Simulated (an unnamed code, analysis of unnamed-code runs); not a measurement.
**Charge state −1 of Ca_Ga in GaP (F-43m)**

How does the lattice of GaP (F-43m) respond to Ca_Ga at charge −1, and which states lie at the filling edge? The model is a cell of 64 host atoms with 1 Ga taken out and 1 Ca put in.

Method: plane-wave PAW DFT, PBE; relaxation and single points of a defect supercell at fixed charge in a uniform background, in the unnamed code.

### 1. Starting point

The cell holds 64 atoms: 31 Ga, 32 P and 1 Ca. Cell: a = 11.012 Å, b = 11.012 Å, c = 11.012 Å, α = 90.0°, β = 90.0°, γ = 90.0°. It derives from GaP (space group F-43m). Nearest the centre at fractional (0.500, 0.500, 0.500): Ca57 at 0.00 Å, P8 at 2.38 Å, P46 at 2.38 Å, P31 at 2.38 Å, P53 at 2.38 Å, Ga34 at 3.89 Å, Ga19 at 3.89 Å, Ga12 at 3.89 Å. The cell carries charge −1.

Coordinates:

```xyz
64
Lattice="11.0120 0.0000 0.0000 0.0000 0.0000 -11.0120 0.0000 11.0120 0.0000" Properties=species:S:1:pos:R:3 pbc="T T T"
Ga    0.0000    0.0000    0.0000
Ga    0.0000    2.7530   -2.7530
Ga    2.7530    2.7530    0.0000
Ga    2.7530    0.0000   -2.7530
P     1.3765    4.1295   -1.3765
P     1.3765    1.3765   -4.1295
P     4.1295    1.3765   -1.3765
P     4.1295    4.1295   -4.1295
Ga    0.0000    5.5060    0.0000
Ga    0.0000    8.2590   -2.7530
Ga    2.7530    8.2590    0.0000
Ga    2.7530    5.5060   -2.7530
P     1.3765    9.6355   -1.3765
P     1.3765    6.8825   -4.1295
P     4.1295    6.8825   -1.3765
P     4.1295    9.6355   -4.1295
Ga    0.0000    0.0000   -5.5060
Ga    0.0000    2.7530   -8.2590
Ga    2.7530    2.7530   -5.5060
Ga    2.7530    0.0000   -8.2590
P     1.3765    4.1295   -6.8825
P     1.3765    1.3765   -9.6355
P     4.1295    1.3765   -6.8825
P     4.1295    4.1295   -9.6355
Ga    0.0000    5.5060   -5.5060
Ga    0.0000    8.2590   -8.2590
Ga    2.7530    8.2590   -5.5060
Ga    2.7530    5.5060   -8.2590
P     1.3765    9.6355   -6.8825
P     1.3765    6.8825   -9.6355
P     4.1295    6.8825   -6.8825
P     4.1295    9.6355   -9.6355
Ga    5.5060    0.0000    0.0000
Ga    5.5060    2.7530   -2.7530
Ga    8.2590    2.7530    0.0000
Ga    8.2590    0.0000   -2.7530
P     6.8825    4.1295   -1.3765
P     6.8825    1.3765   -4.1295
P     9.6355    1.3765   -1.3765
P     9.6355    4.1295   -4.1295
Ga    5.5060    5.5060    0.0000
Ga    5.5060    8.2590   -2.7530
Ga    8.2590    8.2590    0.0000
Ga    8.2590    5.5060   -2.7530
P     6.8825    9.6355   -1.3765
P     6.8825    6.8825   -4.1295
P     9.6355    6.8825   -1.3765
P     9.6355    9.6355   -4.1295
Ga    5.5060    0.0000   -5.5060
Ga    5.5060    2.7530   -8.2590
Ga    8.2590    2.7530   -5.5060
Ga    8.2590    0.0000   -8.2590
P     6.8825    4.1295   -6.8825
P     6.8825    1.3765   -9.6355
P     9.6355    1.3765   -6.8825
P     9.6355    4.1295   -9.6355
Ca    5.5060    5.5060   -5.5060
Ga    5.5060    8.2590   -8.2590
Ga    8.2590    8.2590   -5.5060
Ga    8.2590    5.5060   -8.2590
P     6.8825    9.6355   -6.8825
P     6.8825    6.8825   -9.6355
P     9.6355    6.8825   -6.8825
P     9.6355    9.6355   -9.6355
```

Screening for the image-charge correction: ε∞ = 10.63, ε0 = 12.86, from a response run on this crystal (DFPT, PBE) at that run's own cell.

The cell's shortest repeat is 11.0 Å.

### 2. Geometry, PBE

Each atom starts 0.05 Å or so off its site in a random direction: a symmetric start keeps its symmetry, and would miss off-centre moves and Jahn–Teller distortions. Forces are taken at the zone centre alone. The cell holds 1 electron more than the neutral one, with a uniform background that keeps it neutral on the whole.

File qm1.relax_smeared/input.yaml:

```yaml
crystal:
  lattice:
    - [5.50598403, 0.0, 0.0]
    - [0.0, 0.0, -5.50598403]
    - [0.0, 5.50598403, 0.0]
  atoms:
    - { symbol: Ga, position: [0.0, 0.0, 0.0] }
    - { symbol: Ga, position: [0.0, 0.5, 0.5] }
    - { symbol: Ga, position: [0.5, 0.0, 0.5] }
    - { symbol: Ga, position: [0.5, 0.5, 0.0] }
    - { symbol: P, position: [0.25, 0.25, 0.75] }
    - { symbol: P, position: [0.25, 0.75, 0.25] }
    - { symbol: P, position: [0.75, 0.25, 0.25] }
    - { symbol: P, position: [0.75, 0.75, 0.75] }
  supercell: [2, 2, 2]
  defects: [{ substitution: { at: 56, symbol: Ca } }]
total_charge: -1
basis:
  ecutwfc: 420
  xc_grid: 2
hamiltonian:
  xc: pbe
kpoints:
  mp_grid: { grid: [1, 1, 1] }
scf:
  occupations: { method: fermi_dirac, width: 0.01 }
  max_iter: 60
output:
  forces: true
  charged_corrections: { epsilon: 10.63, static_epsilon: 12.86 }
relax:
  f_tol: 0.01
  max_steps: 80
  random_displacement: { amplitude: 0.05, seed: 4934 }
checkpoint:
  write: "../qm1.relax_smeared.run"
  compress: false
  write_wavefunctions: true
  write_every: 100000
```

Started as:

```bash
$ dft run input.yaml --threads 4 --pin off --max-ram 14131MiB --backend cpu --events-out ev --progress --plain --runs-dir out
```

Numbers of over 12 decimals in the logs are rounded to 6 here.

What it wrote:

```text
[... repeated set-up lines and file paths are left out, and long positions are rounded to six places ...]
Engine: dft, aarch64-unknown-linux-gnu
Pseudopotentials: kind: paw
Pseudopotential: Ga, paw, valence charge 13, recommended cutoff 420 eV (normal), Ga.paw
Pseudopotential: P, paw, valence charge 5, recommended cutoff 420 eV (normal), P.paw
Pseudopotential: Ca, paw, valence charge 10, recommended cutoff 420 eV (normal), Ca.paw
Functional definition: PBE
  parameter kappa = 0.804
  parameter beta = 0.066725
  exchange = pbe_x(kappa = kappa, mu = beta*pi^2/3)
  correlation = pbe_c(beta = beta)
Crystal: 64 atoms, lattice volume = 1335.349 Å³
Basis set: ecut = 420 eV, 26001 PW (Γ), exchange–correlation on 150×150×150 points (8 copies of the dense FFT grid, shifted against one another)
Bands: 351, of which v1, the nominal top of the filled ones, is band 287 counted from 1 (286 counted from 0)
Symmetry: 1 space group operations
k-points: 1
Non-local potential: Ga, projectors of the file, l = 0: 2, l = 1: 2, l = 2: 3, l = 3: 1
Non-local potential: P, projectors of the file, l = 0: 2, l = 1: 2, l = 2: 2
Non-local potential: Ca, projectors of the file, l = 0: 3, l = 1: 2, l = 2: 2
PAW form: soft (Blöchl's): semilocal exchange-correlation on the pseudo side does not see the compensation charge
PAW one-centre angular grid: Ga, 590 points (default); XC on 64 Gauss nodes
PAW one-centre angular grid: P, 110 points (default); XC on 64 Gauss nodes
PAW one-centre angular grid: Ca, 110 points (default); XC on 64 Gauss nodes
Initial density: superposition of atomic densities (neutral atoms scaled as one to the charged cell's electrons: chi_scale 0, normalization atom), corrected by the library's trained network
Initial wavefunctions: pseudopotential atomic-orbital guess
Functional: x = pbe(κ = 0.804, μ = 0.219515), c = pbe(β = 0.066725)
SCF iter   1: F=—  HF=-143285.096300 eV  |F-HF|=—  |Δ(HF+E_count)|=         —  Δρ=5.83e-3  dr2=4.16e-1  ethr=1.77e-3  ⟨swp⟩=8.0  Hψ=1442  notcnv=0  defer=24
preconditioner: auto → Resta (q_TF=auto, 2.370 Å⁻¹)  ε∞=4.2  [insulator: Δε(μ)=1.464 eV  Ē_g=13.661 eV  σ=0.010 eV  W_gap=1.00  n_scr=304 (ndim 8)  ℏωp=24.3 eV  f_vac=0.015  D(μ)=0.00/eV (n_scr^D=0)  ε∞_Penn≈4.2]
SCF iter   2: F=—  HF=-143284.945593 eV  |F-HF|=—  |Δ(HF+E_count)|=   1.51e-1  Δρ=1.43e-3  dr2=3.36e-2  ethr=7.24e-5  ⟨swp⟩=3.0  Hψ=704  notcnv=0  defer=54
SCF iter   3: F=—  HF=-143284.925901 eV  |F-HF|=—  |Δ(HF+E_count)|=   1.97e-2  Δρ=9.15e-4  dr2=1.20e-2  ethr=5.86e-6  ⟨swp⟩=3.0  Hψ=591  notcnv=0  defer=54
SCF iter   4: F=—  HF=-143284.924247 eV  |F-HF|=—  |Δ(HF+E_count)|=   1.65e-3  Δρ=2.64e-4  dr2=5.72e-4  ethr=2.09e-6  ⟨swp⟩=2.0  Hψ=590  notcnv=0  defer=54
SCF iter   5: F=—  HF=-143284.924468 eV  |F-HF|=—  |Δ(HF+E_count)|=   2.21e-4  Δρ=5.63e-5  dr2=5.77e-5  ethr=9.97e-8  ⟨swp⟩=2.0  Hψ=580  notcnv=0  defer=54
SCF iter   6: F=—  HF=-143284.924483 eV  |F-HF|=—  |Δ(HF+E_count)|=   1.49e-5  Δρ=1.93e-5  dr2=1.34e-5  ethr=1.00e-8  ⟨swp⟩=3.0  Hψ=589  notcnv=0  defer=54
SCF iter   7: F=-143284.924486 eV  HF=-143284.924485 eV  |F-HF|=1.23e-6  |Δ(HF+E_count)|=   1.95e-6  Δρ=9.70e-6  dr2=1.68e-6  ethr=4.36e-10  ⟨swp⟩=3.0  Hψ=1480  notcnv=0
SCF 1 converged in 7 iterations: F = -143284.924486 eV  dr2 = 1.68e-6
  greatest PAW one-centre occupation: 0.996 electrons in one spin orbital (limit 2), on the Ca atom at site 56 (counted from 0), in its partial waves of l = 0
relax step   1: F+E_penalty+E_count = -143284.92448626 eV  Δ(F+E_penalty+E_count) = +0.000e0 eV  max|allowed force component| = 2.907e0 eV/Å  Δτ_max = 0.0000 Å  (7 SCF iters, dr2 threshold 2.50e-6 eV, accepted)
[... the SCF cycles and remarks between the steps are left out from here to the last step ...]
relax step   2: F+E_penalty+E_count = -143286.95470477 eV  Δ(F+E_penalty+E_count) = -2.030e0 eV  max|allowed force component| = 1.021e0 eV/Å  Δτ_max = 0.1942 Å  (5 SCF iters, dr2 threshold 1.00e-4 eV, accepted)
relax step   3: F+E_penalty+E_count = -143287.42681716 eV  Δ(F+E_penalty+E_count) = -4.721e-1 eV  max|allowed force component| = 8.536e-2 eV/Å  Δτ_max = 0.1320 Å  (6 SCF iters, dr2 threshold 6.52e-5 eV, accepted)
relax step   4: F+E_penalty+E_count = -143287.43379552 eV  Δ(F+E_penalty+E_count) = -6.978e-3 eV  max|allowed force component| = 4.172e-3 eV/Å  Δτ_max = 0.0179 Å  (6 SCF iters, dr2 threshold 4.55e-7 eV, accepted)
iter 1 solved again at ethr=2.36e-11 eV; its pass at ethr=3.10e-3 eV (dr2=1.36e-7 eV) is discarded
SCF iter   1: F=—  HF=-143287.433788 eV  |F-HF|=—  |Δ(HF+E_count)|=         —  Δρ=2.89e-6  dr2=1.36e-7  ethr=2.36e-11  ⟨swp⟩=1.0  Hψ=975  notcnv=0  defer=54
SCF iter   2: F=-143287.433796 eV  HF=-143287.433795 eV  |F-HF|=5.86e-8  |Δ(HF+E_count)|=   7.09e-6  Δρ=1.85e-6  dr2=5.79e-8  ethr=1.74e-11  ⟨swp⟩=3.0  Hψ=1242  notcnv=0
SCF 5 converged in 2 iterations: F = -143287.433796 eV  dr2 = 5.79e-8
relax step   5: F+E_penalty+E_count = -143287.43379554 eV  Δ(F+E_penalty+E_count) = -2.072e-8 eV  max|allowed force component| = 4.172e-3 eV/Å  Δτ_max = 0.0000 Å  (2 SCF iters, accepted)
NSCF: frozen V_eff on 1 k-points
the band table was solved once a step of the walk had ended and its energy, with any forces and stress, was formed, with the checks that follow a solve (1434 applications of the Hamiltonian). They found nothing against the state; [...]
SCF converged after 2 iterations
Free energy (F): -143287.433796 eV
Harris-Foulkes:  -143287.433795 eV  (|F-HF|=5.86e-8)
Internal energy: -143287.433796 eV  (E = F + TS)
E sigma→0 (E₀):  -143287.433796 eV
Fermi energy:    7.581671 eV
--- Per-component energies (eV) ---
  E_band       = -2070.435563
  E_kinetic    = 6136.410313
  E_local      = -69959.331846  (includes V_loc(G=0)·N_el)
  E_nonlocal   = 14334.423942
  E_hartree    = 32216.899565
  E_xc         = -4254.858299
  E_vxc        = -3924.567052  (∫ρ·V_xc dr)
  E_paw        = -80754.856227  (= ΣΔE_a)
  E_vpaw       = -13091.161761  (= ΣTr[D̂ρ^β])
  E_aug_tail   = -0.002776  (compensation charges beyond the density's cutoff)
  E_ewald      = -41006.118467
  E_smearing   = -0.000000  (= −TS)
  E_closure    = 0.000000  (closes the sum)
  E_deformation_potential = -13.162172  (in the stress; not in F)
  Σ components = -143287.433796   (vs F -143287.433796, Δ=0.00e0)
--- Forces (eV/Å), atoms counted from 1 ---
  atom   1  Ga     0.00111275    -0.00183051     0.00066591
  atom   2  Ga     0.00123368    -0.00269935     0.00127451
  [... 5 atoms left out ...]
  atom   8  P     -0.00263244     0.00070895    -0.00043995
  [... 3 atoms left out ...]
  atom  12  Ga    -0.00173278    -0.00245727     0.00141007
  [... 6 atoms left out ...]
  atom  19  Ga    -0.00018560    -0.00099235     0.00149179
  [... 7 atoms left out ...]
  atom  27  Ga    -0.00128236     0.00202484    -0.00135643
  [... 3 atoms left out ...]
  atom  31  P      0.00263313    -0.00384037     0.00148238
  [... 10 atoms left out ...]
  atom  42  Ga     0.00245320     0.00313856     0.00012322
  [... 1 atom left out ...]
  atom  44  Ga     0.00178509     0.00234298     0.00190462
  [... 1 atom left out ...]
  atom  46  P     -0.00066732    -0.00150701    -0.00188122
  [... 6 atoms left out ...]
  atom  53  P     -0.00128198     0.00281833     0.00338235
  [... 3 atoms left out ...]
  atom  57  Ca    -0.00133022    -0.00095761     0.00153477
  [... 7 atoms left out ...]
  max |Σ_I F_I| component: 5.37e-5 eV/Å
--- Charged-cell corrections in eV (Makov–Payne, q = -1.000 e, ε = 12.860) ---
  F (periodic)     = -143287.433796  (uncorrected; the corrections below are reported, never added to it)
  E_corr1          = +0.144252  (monopole, q²α_M/2εL)
  F Makov-Payne    = -143287.289544  (F + E_corr1; no measured alignment; for a localised charge, not one spread in a band: unchecked)
  no potential alignment in this run, which stands beside a crystal: run the host's input off dft write-host-input, and read the two finished runs by dft place-levels (neither reads a slab, a wire or a sheet, whose cell leaves a vacuum)
--- Band table (eV) ---
  k-point 0: bands = ["-32.4710", "-13.6039", "-13.6030", "-13.6029", [... 343 left out ...] "12.2459", "12.2462", "12.2474", "12.2741"]
--- Relaxed structure (5 steps of the walk, 5 accepted, 0 SCFs on fresh bases) ---
  F+E_penalty+E_count = -143287.43379554 eV   max|allowed force component| = 4.172e-3 eV/Å
  atoms:
    - { symbol: Ga, position: [-0.000116, 0.000361, 0.000357] }
    - { symbol: Ga, position: [-0.000269, 0.250552, 0.250531] }
    [... 5 atoms left out ...]
    - { symbol: P, position: [0.360943, 0.361425, 0.361381] }
    [... 3 atoms left out ...]
    - { symbol: Ga, position: [0.246935, 0.247396, 0.498075] }
    [... 6 atoms left out ...]
    - { symbol: Ga, position: [0.246905, 0.498077, 0.247332] }
    [... 7 atoms left out ...]
    - { symbol: Ga, position: [0.246818, 0.502563, 0.753434] }
    [... 3 atoms left out ...]
    - { symbol: P, position: [0.360538, 0.639740, 0.639783] }
    [... 10 atoms left out ...]
    - { symbol: Ga, position: [0.502112, 0.247291, 0.753357] }
    [... 1 atom left out ...]
    - { symbol: Ga, position: [0.752953, 0.247283, 0.502565] }
    [... 1 atom left out ...]
    - { symbol: P, position: [0.639211, 0.361073, 0.639639] }
    [... 6 atoms left out ...]
    - { symbol: P, position: [0.639260, 0.639755, 0.360972] }
    [... 3 atoms left out ...]
    - { symbol: Ca, position: [0.500165, 0.500770, 0.500633] }
    [... 7 atoms left out ...]
```

It took 60 s on 4 threads of Arm Neoverse V1, shared host; peak memory 1.7 GiB; 3.8 min of CPU time.

Relaxation path:

| step | energy less that of the first step (eV) | largest force component (eV/Å) |
| --- | --- | --- |
| 1 | 0.0000 | 2.9066 |
| 2 | -2.0302 | 1.0213 |
| 3 | -2.5023 | 0.0854 |
| 4 | -2.5093 | 0.0042 |
| 5 | -2.5093 | 0.0042 |

The atoms that moved most (Å, from the sites as typed, ahead of the random displacement, the mean shift of all atoms taken out):

| atom | dx | dy | dz | length |
| --- | --- | --- | --- | --- |
| P31 | -0.158 | 0.159 | -0.158 | 0.274 |
| P53 | 0.158 | -0.158 | -0.158 | 0.274 |
| P46 | 0.157 | 0.157 | 0.158 | 0.273 |
| P8 | -0.154 | -0.154 | 0.154 | 0.267 |
| Ga60 | 0.034 | -0.025 | -0.034 | 0.055 |
| Ga58 | -0.025 | 0.034 | -0.034 | 0.055 |
| Ga27 | -0.034 | 0.034 | -0.024 | 0.054 |
| Ga59 | 0.034 | 0.034 | 0.025 | 0.054 |

The largest force component ends at 0.0042 eV/Å, within the tolerance of 0.01 eV/Å. The energy fell by 2.51 eV, counted from the randomly displaced start.

Neighbours of Ca57 at the end:

| atom | distance (Å) |
| --- | --- |
| P53 | 2.656 |
| P31 | 2.656 |
| P46 | 2.656 |
| P8 | 2.656 |
| Ga58 | 3.937 |
| Ga60 | 3.937 |
| Ga59 | 3.937 |
| Ga28 | 3.940 |
| Ga50 | 3.940 |
| Ga51 | 3.941 |
| Ga27 | 3.941 |
| Ga42 | 3.942 |
| Ga44 | 3.942 |
| Ga19 | 3.945 |
| Ga34 | 3.945 |
| Ga12 | 3.945 |

[end of part 1 of 2]

[Logs are printed without paths, hosts, clocks, repeated set-up lines and the standing remarks that a program may print on its own settings, such as how far it seeks lower states.]

[Hosts, paths, dates, database ids (printed as entryN), source tags and the programs' standing remarks are cut or masked in the printed files.]

[A defect's name tells the site on which it was built; relaxed atoms can leave that site.]

[For some hosts the program warned that the k-mesh of the response run may be too coarse for force constants and the static dielectric constant; such warnings are not shown here.]
